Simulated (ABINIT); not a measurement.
## A GW run on WS2 (Tungstenite) in ABINIT, with inputs changed

What do changed inputs do to GW on WS2 (Tungstenite)?

Calculated with ABINIT 10.8.3; PBE and many-body steps on it, plane waves.

### 1. Set-up

The structure is hexagonal, space group P6_3/mmc (No. 194). Conventional cell: a = 3.153 Å, b = 3.153 Å, c = 12.323 Å, α = 90.00°, β = 90.00°, γ = 120.00°. Nearest to W lie 6 S at 2.40 Å. Nearest to S lie 3 W at 2.40 Å. Farther neighbours and most contacts between anions are not listed.

As a file:

```cif
data_structure
_symmetry_space_group_name_H-M 'P 1'
_symmetry_Int_Tables_number 1
_cell_length_a 3.1532
_cell_length_b 3.1532
_cell_length_c 12.3230
_cell_angle_alpha 90.000
_cell_angle_beta 90.000
_cell_angle_gamma 120.000
_cell_volume 106.11
loop_
_atom_site_label
_atom_site_type_symbol
_atom_site_fract_x
_atom_site_fract_y
_atom_site_fract_z
_atom_site_occupancy
W1 W 0.33333 0.66667 0.25000 1
W2 W 0.66667 0.33333 0.75000 1
S3 S 0.33333 0.66667 0.62250 1
S4 S 0.66667 0.33333 0.12250 1
S5 S 0.33333 0.66667 0.87750 1
S6 S 0.66667 0.33333 0.37750 1
```

The cell and positions come from the Crystallography Open Database and are kept as given unless a step says otherwise. Spin-orbit coupling is left out unless a step names it.

### 2. Screening, 6×6×1 mesh, 252 bands, screening to 152.4 eV

This step: ABINIT 10.8.3; RPA screening on PBE, plane waves, norm-conserving pseudopotentials.

The RPA dielectric matrix is built and inverted for each q.

Contents of run.abi:

```
acell 3*1.0 Angstrom
rprim 
  3.153199999992 0.000000000002 0.000000000000
  -1.576599999998 2.730751303206 0.000000000000
  0.000000000000 0.000000000000 12.323000000000
ntypat 2
znucl 74 16
natom 6
typat 1 1 2 2 2 2
xred 
  0.333333333333 0.666666666667 0.250000000000
  0.666666666667 0.333333333333 0.750000000000
  0.333333333333 0.666666666667 0.622500000000
  0.666666666667 0.333333333333 0.122500000000
  0.333333333333 0.666666666667 0.877500000000
  0.666666666667 0.333333333333 0.377500000000
pp_dirpath "pseudos"
pseudos "W.upf, S.upf"
ecut 31
ngkpt 6 6 1
nshiftk 1
shiftk 0 0 0
kptopt 1
chksymbreak 0
istwfk *1
occopt 1
irdwfk 1
optdriver 3
nband 252
ecuteps 5.6
inclvkb 2
awtr 1
symchi 1
indata_prefix "in"
outdata_prefix "out"
tmpdata_prefix "tmp"
```

Launch:

```bash
> OMP_NUM_THREADS=1 mpirun -n 8 abinit run.abi > log
```

Log:

```text
.Version 10.8.3 of ABINIT. v10.8.2 released Aug 2026.

 Symmetries : space group P6_3/m m c (#194); Bravais hP (primitive hexag.)
[... echo of the input left out ...]
== DATASET  1 ==================================================================
-   mpi_nproc: 8, omp_nthreads: 1 (-1 if OMP is not activated)

--- !DatasetInfo
iteration_state: {dtset: 1, }
dimensions: {natom: 6, nkpt: 7, mband: 252, nsppol: 1, nspinor: 1, nspden: 1, mpw: 5929, }
cutoff_energies: {ecut:  31.0, pawecutdg:  -1.0, }
electrons: {nelect:   5.20000000E+01, charge:   0.00000000E+00, occopt:   1.00000000E+00, tsmear:   1.00000000E-02, }

 SCREENING: Calculation of the susceptibility and dielectric matrices

 Based on a program developped by R.W. Godby, V. Olevano, G. Onida, and L. Reining.
 Incorporated in ABINIT by V. Olevano, G.-M. Rignanese, and M. Torrent.
.Using double precision arithmetic ; gwpc =  8

[... cell and pseudopotentials left out ...]
--------------------------------------------------------------------------------

 ==== K-mesh for the wavefunctions ====
 Number of points in the irreducible wedge :     7
[... list of points left out ...]
 Together with 24 symmetry operations and time-reversal symmetry
 yields    36 points in the full Brillouin Zone.

 ==== Q-mesh for the screening function ====
 Number of points in the irreducible wedge :     7
[... list of points left out ...]
 Together with 24 symmetry operations and time-reversal symmetry
 yields    36 points in the full Brillouin Zone.

 setmesh: FFT mesh size selected  =    20x   20x   90
          total number of points  =        36000

 vcoul_init : cutoff-mode = AUXILIARY_FUNCTION
 q-points for optical limit:   1
     1)      0.000010    0.000020    0.000030

- screening: taking advantage of time-reversal symmetry
- Maximum band index for partially occupied states nbvw = 26
- Remaining bands to be divided among processors   nbcw = 226
- Number of bands treated by each node ~28

 Number of electrons calculated from density =   52.0000; Expected =   52.0000
 average of density, n =  0.072620
 r_s =    1.4869
 omega_plasma =   25.9946 [eV]

 calculating chi0 at frequencies [eV] :
  1    0.000000E+00    0.000000E+00
  2    0.000000E+00    2.599465E+01

--------------------------------------------------------------------------------
  q-point number  1        q = ( 0.000000, 0.000000, 0.000000) [r.l.u.]
--------------------------------------------------------------------------------
[... chi0 elements left out ...]
 For q-point:  0.000010 0.000020 0.000030
  dielectric constant =  13.5171
  dielectric constant without local fields =  15.0817

  Average fulfillment of the sum rule on Im[epsilon] for q-point    1 :     88.94  [%]
[... wings left out ...]
  q-point number  2        q = ( 0.166667, 0.000000, 0.000000) [r.l.u.]
--------------------------------------------------------------------------------
[... chi0 elements left out ...]
  Average fulfillment of the sum rule on Im[epsilon] for q-point    2 :     90.70  [%]

 [... 5 further q-points ...]
```

Wall time 2.5 min (8 MPI ranks of Arm Neoverse V1, shared host); peak memory 3.1 GiB; 20 min of CPU time.

This step gave:

```yaml
eps_infinity_with_local_fields_on_this_mesh_along_the_program_s_q_direction: 13.52
the_same_without_local_fields: 15.08
plasma_frequency: 25.99 eV
plane_waves_in_the_screening_matrix: 463
```

Local fields lower ε∞ by 10 %. On a Γ-centred mesh this coarse the value itself is usually too large, while a short band sum pulls it down.

### 3. Base

The self-energy is evaluated for the states that the input lists, and the levels follow from it, in one-shot runs by the linearised quasiparticle equation.

This step: G0W0 on PBE, plane waves, norm-conserving pseudopotentials.

run.abi, as its differences from that of step 2:

```diff
@@ -27,8 +27,19 @@
 irdwfk 1
-optdriver 3
+optdriver 4
 nband 252
+gwcalctyp 0
+ecutsigx 31
+symsigma 1
+nkptgw 3
+kptgw 
+  0.0000000000 0.0000000000 0.0000000000
+  0.1666666667 0.1666666667 0.0000000000
+  0.3333333333 0.3333333333 0.0000000000
+bdgw 
+  25 28
+  25 28
+  25 28
 ecuteps 5.6
-inclvkb 2
-awtr 1
-symchi 1
+irdscr 1
+ppmodel 1
 indata_prefix "in"
```

Log:

```text
.Version 10.8.3 of ABINIT. v10.8.2 released Aug 2026.

 Symmetries : space group P6_3/m m c (#194); Bravais hP (primitive hexag.)
[... echo of the input left out ...]
== DATASET  1 ==================================================================
-   mpi_nproc: 8, omp_nthreads: 1 (-1 if OMP is not activated)

--- !DatasetInfo
iteration_state: {dtset: 1, }
dimensions: {natom: 6, nkpt: 7, mband: 252, nsppol: 1, nspinor: 1, nspden: 1, mpw: 5929, }
cutoff_energies: {ecut:  31.0, pawecutdg:  -1.0, }
electrons: {nelect:   5.20000000E+01, charge:   0.00000000E+00, occopt:   1.00000000E+00, tsmear:   1.00000000E-02, }

 SIGMA: Calculation of the GW corrections

 Based on a program developped by R.W. Godby, V. Olevano, G. Onida, and L. Reining.
 Incorporated in ABINIT by V. Olevano, G.-M. Rignanese, and M. Torrent.
.Using double precision arithmetic ; gwpc =  8

[... cell and pseudopotentials left out ...]
--------------------------------------------------------------------------------

 ==== K-mesh for the wavefunctions ====
 Number of points in the irreducible wedge :     7
[... list of points left out ...]
 Together with 24 symmetry operations and time-reversal symmetry
 yields    36 points in the full Brillouin Zone.

 ==== Q-mesh for screening function ====
 Number of points in the irreducible wedge :     7
[... list of points left out ...]
 Together with 24 symmetry operations and time-reversal symmetry
 yields    36 points in the full Brillouin Zone.

 vcoul_init : cutoff-mode = AUXILIARY_FUNCTION
 q-points for optical limit:   1
     1)      0.000010    0.000020    0.000030
 setmesh: FFT mesh size selected  =    25x   25x  120
          total number of points  =        75000

 Number of electrons calculated from density =   52.0000; Expected =   52.0000
 average of density, n =  0.072620
 r_s =    1.4869
 omega_plasma =   25.9946 [eV]

 === KS Band Gaps ===
  >>>> For spin  1
   Minimum direct gap =   1.8369 [eV], located at k-point      :   0.3333  0.3333  0.0000
   Fundamental gap    =   0.9806 [eV], Top of valence bands at :   0.0000  0.0000  0.0000
                                       Bottom of conduction at :   0.1667  0.1667  0.0000
 SIGMA fundamental parameters:
 PLASMON POLE MODEL  1
 number of plane-waves for SigmaX                 5885
 number of plane-waves for SigmaC and W            463
 number of plane-waves for wavefunctions          5885
 number of bands                                   252
 number of independent spin polarizations            1
 number of spinorial components                      1
 number of k-points in IBZ                           7
 number of q-points in IBZ                           7
 number of symmetry operations                      24
 number of k-points in BZ                           36
 number of q-points in BZ                           36
 number of frequencies for dSigma/dE                 9
 frequency step for dSigma/dE [eV]                0.25
 number of omega for Sigma on real axis              0
 max omega for Sigma on real axis  [eV]           0.00
 zcut for avoiding poles [eV]                     0.10

 EPSILON^-1 parameters (SCR file):
 dimension of the eps^-1 matrix on file            463
 dimension of the eps^-1 matrix used               463
 number of plane-waves for wavefunctions          5885
 number of bands                                   252
 number of q-points in IBZ                           7
 number of frequencies                               2
 number of real frequencies                          1
 number of imag frequencies                          1

 matrix elements of self-energy operator (all in [eV])

 Perturbative Calculation

--- !SelfEnergy_ee
iteration_state: {dtset: 1, }
kpoint     : [   0.000,    0.000,    0.000, ]
spin       : 1
KS_gap     :    2.311
QP_gap     :    2.763
Delta_QP_KS:    0.452
data: !SigmaeeData |
     Band     E0 <VxcDFT>   SigX SigC(E0)      Z dSigC/dE  Sig(E)    E-E0       E
       25   8.288 -14.458 -15.573   1.031   0.788  -0.269 -14.524  -0.066   8.221
       26   9.509 -15.590 -16.105   0.531   0.785  -0.273 -15.577   0.013   9.522
       27  11.820 -15.225 -10.553  -4.082   0.788  -0.269 -14.760   0.465  12.285
       28  11.820 -15.225 -10.553  -4.082   0.788  -0.269 -14.760   0.465  12.285

--- !SelfEnergy_ee
iteration_state: {dtset: 1, }
kpoint     : [   0.167,    0.167,    0.000, ]
spin       : 1
KS_gap     :    2.486
QP_gap     :    2.853
Delta_QP_KS:    0.367
data: !SigmaeeData |
     Band     E0 <VxcDFT>   SigX SigC(E0)      Z dSigC/dE  Sig(E)    E-E0       E
       25   7.976 -15.191 -16.569   1.314   0.783  -0.276 -15.241  -0.050   7.926
       26   8.004 -15.258 -16.559   1.277   0.784  -0.276 -15.277  -0.019   7.985
[...]
--- !SelfEnergy_ee
iteration_state: {dtset: 1, }
kpoint     : [   0.333,    0.333,    0.000, ]
spin       : 1
KS_gap     :    1.837
QP_gap     :    2.402
Delta_QP_KS:    0.565
data: !SigmaeeData |
     Band     E0 <VxcDFT>   SigX SigC(E0)      Z dSigC/dE  Sig(E)    E-E0       E
[...]
26   8.977 -15.421 -15.957   0.576   0.788  -0.270 -15.390   0.031   9.008
       27  10.814 -16.363 -11.961  -3.647   0.790  -0.267 -15.767   0.596  11.410
       28  10.814 -16.363 -11.961  -3.647   0.790  -0.267 -15.767   0.596  11.410

== END DATASET(S) ==============================================================
================================================================================

 -outvars: echo values of variables after computation  --------
           etotal      0.0000000000E+00
            nband         252
             nkpt           7
          spgroup         194
 [... the other variables as echoed above ...]

 Calculation completed.
```

It took 53 s on 8 MPI ranks; peak memory 2.6 GiB; 7.1 min of CPU time.

Numbers from this step:

| Item | Value |
| --- | --- |
| G0W0 gap on the points computed | 1.316 eV |
| starting gap on the mesh | 0.9806 eV |
| k of the valence top | 0, 0, 0 |
| k of the conduction bottom | 0.1667, 0.1667, 0 |
| Z at the valence top | 0.785 |
| Z at the conduction bottom | 0.794 |
| least direct G0W0 gap on the computed points | 2.402 eV |

The gap on the mesh goes from 0.98 eV to 1.32 eV, a correction of +0.34 eV.

### 4. Coulomb singularity

run.abi, as its differences from that of step 3:

```diff
@@ -44,2 +44,3 @@
 ppmodel 1
+gw_icutcoul 0
 indata_prefix "in"
```

Log:

```text
.Version 10.8.3 of ABINIT. v10.8.2 released Aug 2026.

 Symmetries : space group P6_3/m m c (#194); Bravais hP (primitive hexag.)
[... echo of the input left out ...]
== DATASET  1 ==================================================================
-   mpi_nproc: 8, omp_nthreads: 1 (-1 if OMP is not activated)

--- !DatasetInfo
iteration_state: {dtset: 1, }
dimensions: {natom: 6, nkpt: 7, mband: 252, nsppol: 1, nspinor: 1, nspden: 1, mpw: 5929, }
cutoff_energies: {ecut:  31.0, pawecutdg:  -1.0, }
electrons: {nelect:   5.20000000E+01, charge:   0.00000000E+00, occopt:   1.00000000E+00, tsmear:   1.00000000E-02, }

 SIGMA: Calculation of the GW corrections

 Based on a program developped by R.W. Godby, V. Olevano, G. Onida, and L. Reining.
 Incorporated in ABINIT by V. Olevano, G.-M. Rignanese, and M. Torrent.
.Using double precision arithmetic ; gwpc =  8

[... cell and pseudopotentials left out ...]
--------------------------------------------------------------------------------

 ==== K-mesh for the wavefunctions ====
 Number of points in the irreducible wedge :     7
[... list of points left out ...]
 Together with 24 symmetry operations and time-reversal symmetry
 yields    36 points in the full Brillouin Zone.

 ==== Q-mesh for screening function ====
 Number of points in the irreducible wedge :     7
[... list of points left out ...]
 Together with 24 symmetry operations and time-reversal symmetry
 yields    36 points in the full Brillouin Zone.

 === Spherical cutoff ===

  Cutoff radius .........    18.3254 [Bohr]
  Volume of the sphere ..   25778.00 [Bohr^3]
 q-points for optical limit:   1
     1)      0.000010    0.000020    0.000030
 setmesh: FFT mesh size selected  =    25x   25x  120
          total number of points  =        75000

[...]
number of plane-waves for wavefunctions          5885
 number of bands                                   252
 number of q-points in IBZ                           7
 number of frequencies                               2
 number of real frequencies                          1
 number of imag frequencies                          1

 matrix elements of self-energy operator (all in [eV])

 Perturbative Calculation

--- !SelfEnergy_ee
iteration_state: {dtset: 1, }
kpoint     : [   0.000,    0.000,    0.000, ]
spin       : 1
KS_gap     :    2.311
QP_gap     :    2.717
Delta_QP_KS:    0.406
data: !SigmaeeData |
     Band     E0 <VxcDFT>   SigX SigC(E0)      Z dSigC/dE  Sig(E)    E-E0       E
       25   8.288 -14.458 -15.734   1.202   0.789  -0.268 -14.517  -0.059   8.229
       26   9.509 -15.590 -15.943   0.450   0.788  -0.269 -15.513   0.077   9.585
       27  11.820 -15.225 -10.625  -3.989   0.791  -0.264 -14.742   0.483  12.302
[...]
--- !SelfEnergy_ee
iteration_state: {dtset: 1, }
kpoint     : [   0.167,    0.167,    0.000, ]
spin       : 1
KS_gap     :    2.486
QP_gap     :    2.787
Delta_QP_KS:    0.301
data: !SigmaeeData |
     Band     E0 <VxcDFT>   SigX SigC(E0)      Z dSigC/dE  Sig(E)    E-E0       E
[...]
--- !SelfEnergy_ee
iteration_state: {dtset: 1, }
kpoint     : [   0.333,    0.333,    0.000, ]
spin       : 1
KS_gap     :    1.837
QP_gap     :    2.389
Delta_QP_KS:    0.552
data: !SigmaeeData |
     Band     E0 <VxcDFT>   SigX SigC(E0)      Z dSigC/dE  Sig(E)    E-E0       E
[...]
27  10.814 -16.363 -12.031  -3.523   0.793  -0.262 -15.722   0.642  11.456
       28  10.814 -16.363 -12.031  -3.523   0.793  -0.262 -15.722   0.642  11.456

== END DATASET(S) ==============================================================
================================================================================

 -outvars: echo values of variables after computation  --------
           etotal      0.0000000000E+00
            nband         252
             nkpt           7
          spgroup         194
 [... the other variables as echoed above ...]

 Calculation completed.
```

Run time: 54 s. Hardware: 8 MPI ranks; peak memory 2.6 GiB.

This step gave:

```yaml
g0w0_gap_on_the_points_computed: 1.237 eV
starting_gap_on_the_mesh: 0.9806 eV
k_of_the_valence_top: 0, 0, 0
k_of_the_conduction_bottom: 0.1667, 0.1667, 0
z_at_the_valence_top: 0.788
z_at_the_conduction_bottom: 0.795
least_direct_g0w0_gap_on_the_computed_points: 2.390 eV
```

Against G0W0 in ABINIT (6×6×1 mesh, 252 bands, screening to 152.4 eV, Godby-Needs plasmon pole), the gap moves by −0.079 eV.

### 5. Side by side

Times are wall times on 8 MPI ranks of Arm Neoverse V1, shared host, good to a factor of about two. A run's time includes the screening step that it read.

```csv
run,mesh,bands,screening cutoff (eV),DFT gap (eV),gap on the mesh (eV),direct (eV),ε∞ used,time
base,6×6×1,252,152.4,0.981,1.316,2.402,13.52,3.4 min
Coulomb singularity,6×6×1,252,152.4,0.981,1.237,2.390,13.52,3.4 min
```

### 6. What came out

```json
{
  "base": "1.316 eV",
  "Coulomb singularity": "1.237 eV",
  "known limits": "not at the basis limit; no spin-orbit coupling; coarse k mesh"
}
```

What this shows: Coulomb singularity: −0.079 eV against base (keys changed: gw_icutcoul). Bands and cutoff are finite, so the gap is not at the basis limit. The miss can reach some tenths of an eV and take either sign; the mesh is an error of its own. In the G0W0 runs levels were corrected at 3 k points alone, so a gap called «on the mesh» is the least over those, and an edge elsewhere would be missed. The 6×6×1 mesh is coarse for this cell, which bears on the long-range parts of exchange and screening. The many-body steps are scalar-relativistic: spin-orbit coupling is not in them.

[Paths, hosts, dates, memory and timing lines, banners, echoed tables and standing remarks are left out of the program output.]

[Logs are printed without paths, hosts, clocks, repeated set-up lines and the standing remarks that a program may print on its own settings, such as how far it seeks lower states.]

[Runs of the session that timed out or met a known fault of the program may be left out.]

[Hosts, paths, dates, database ids (printed as entryN), source tags and the programs' standing remarks are cut or masked in the printed files.]

[G0W0 gaps are taken among the corrected bands and points alone; a level outside them can change the order at an edge.]

[Where the unnamed code stands beside ABINIT at settings called matched, ABINIT's density can come from a denser mesh and the files from another edition; pairs whose starting gaps differed by over 0.03 eV were left out, so agreement reads better than it is.]
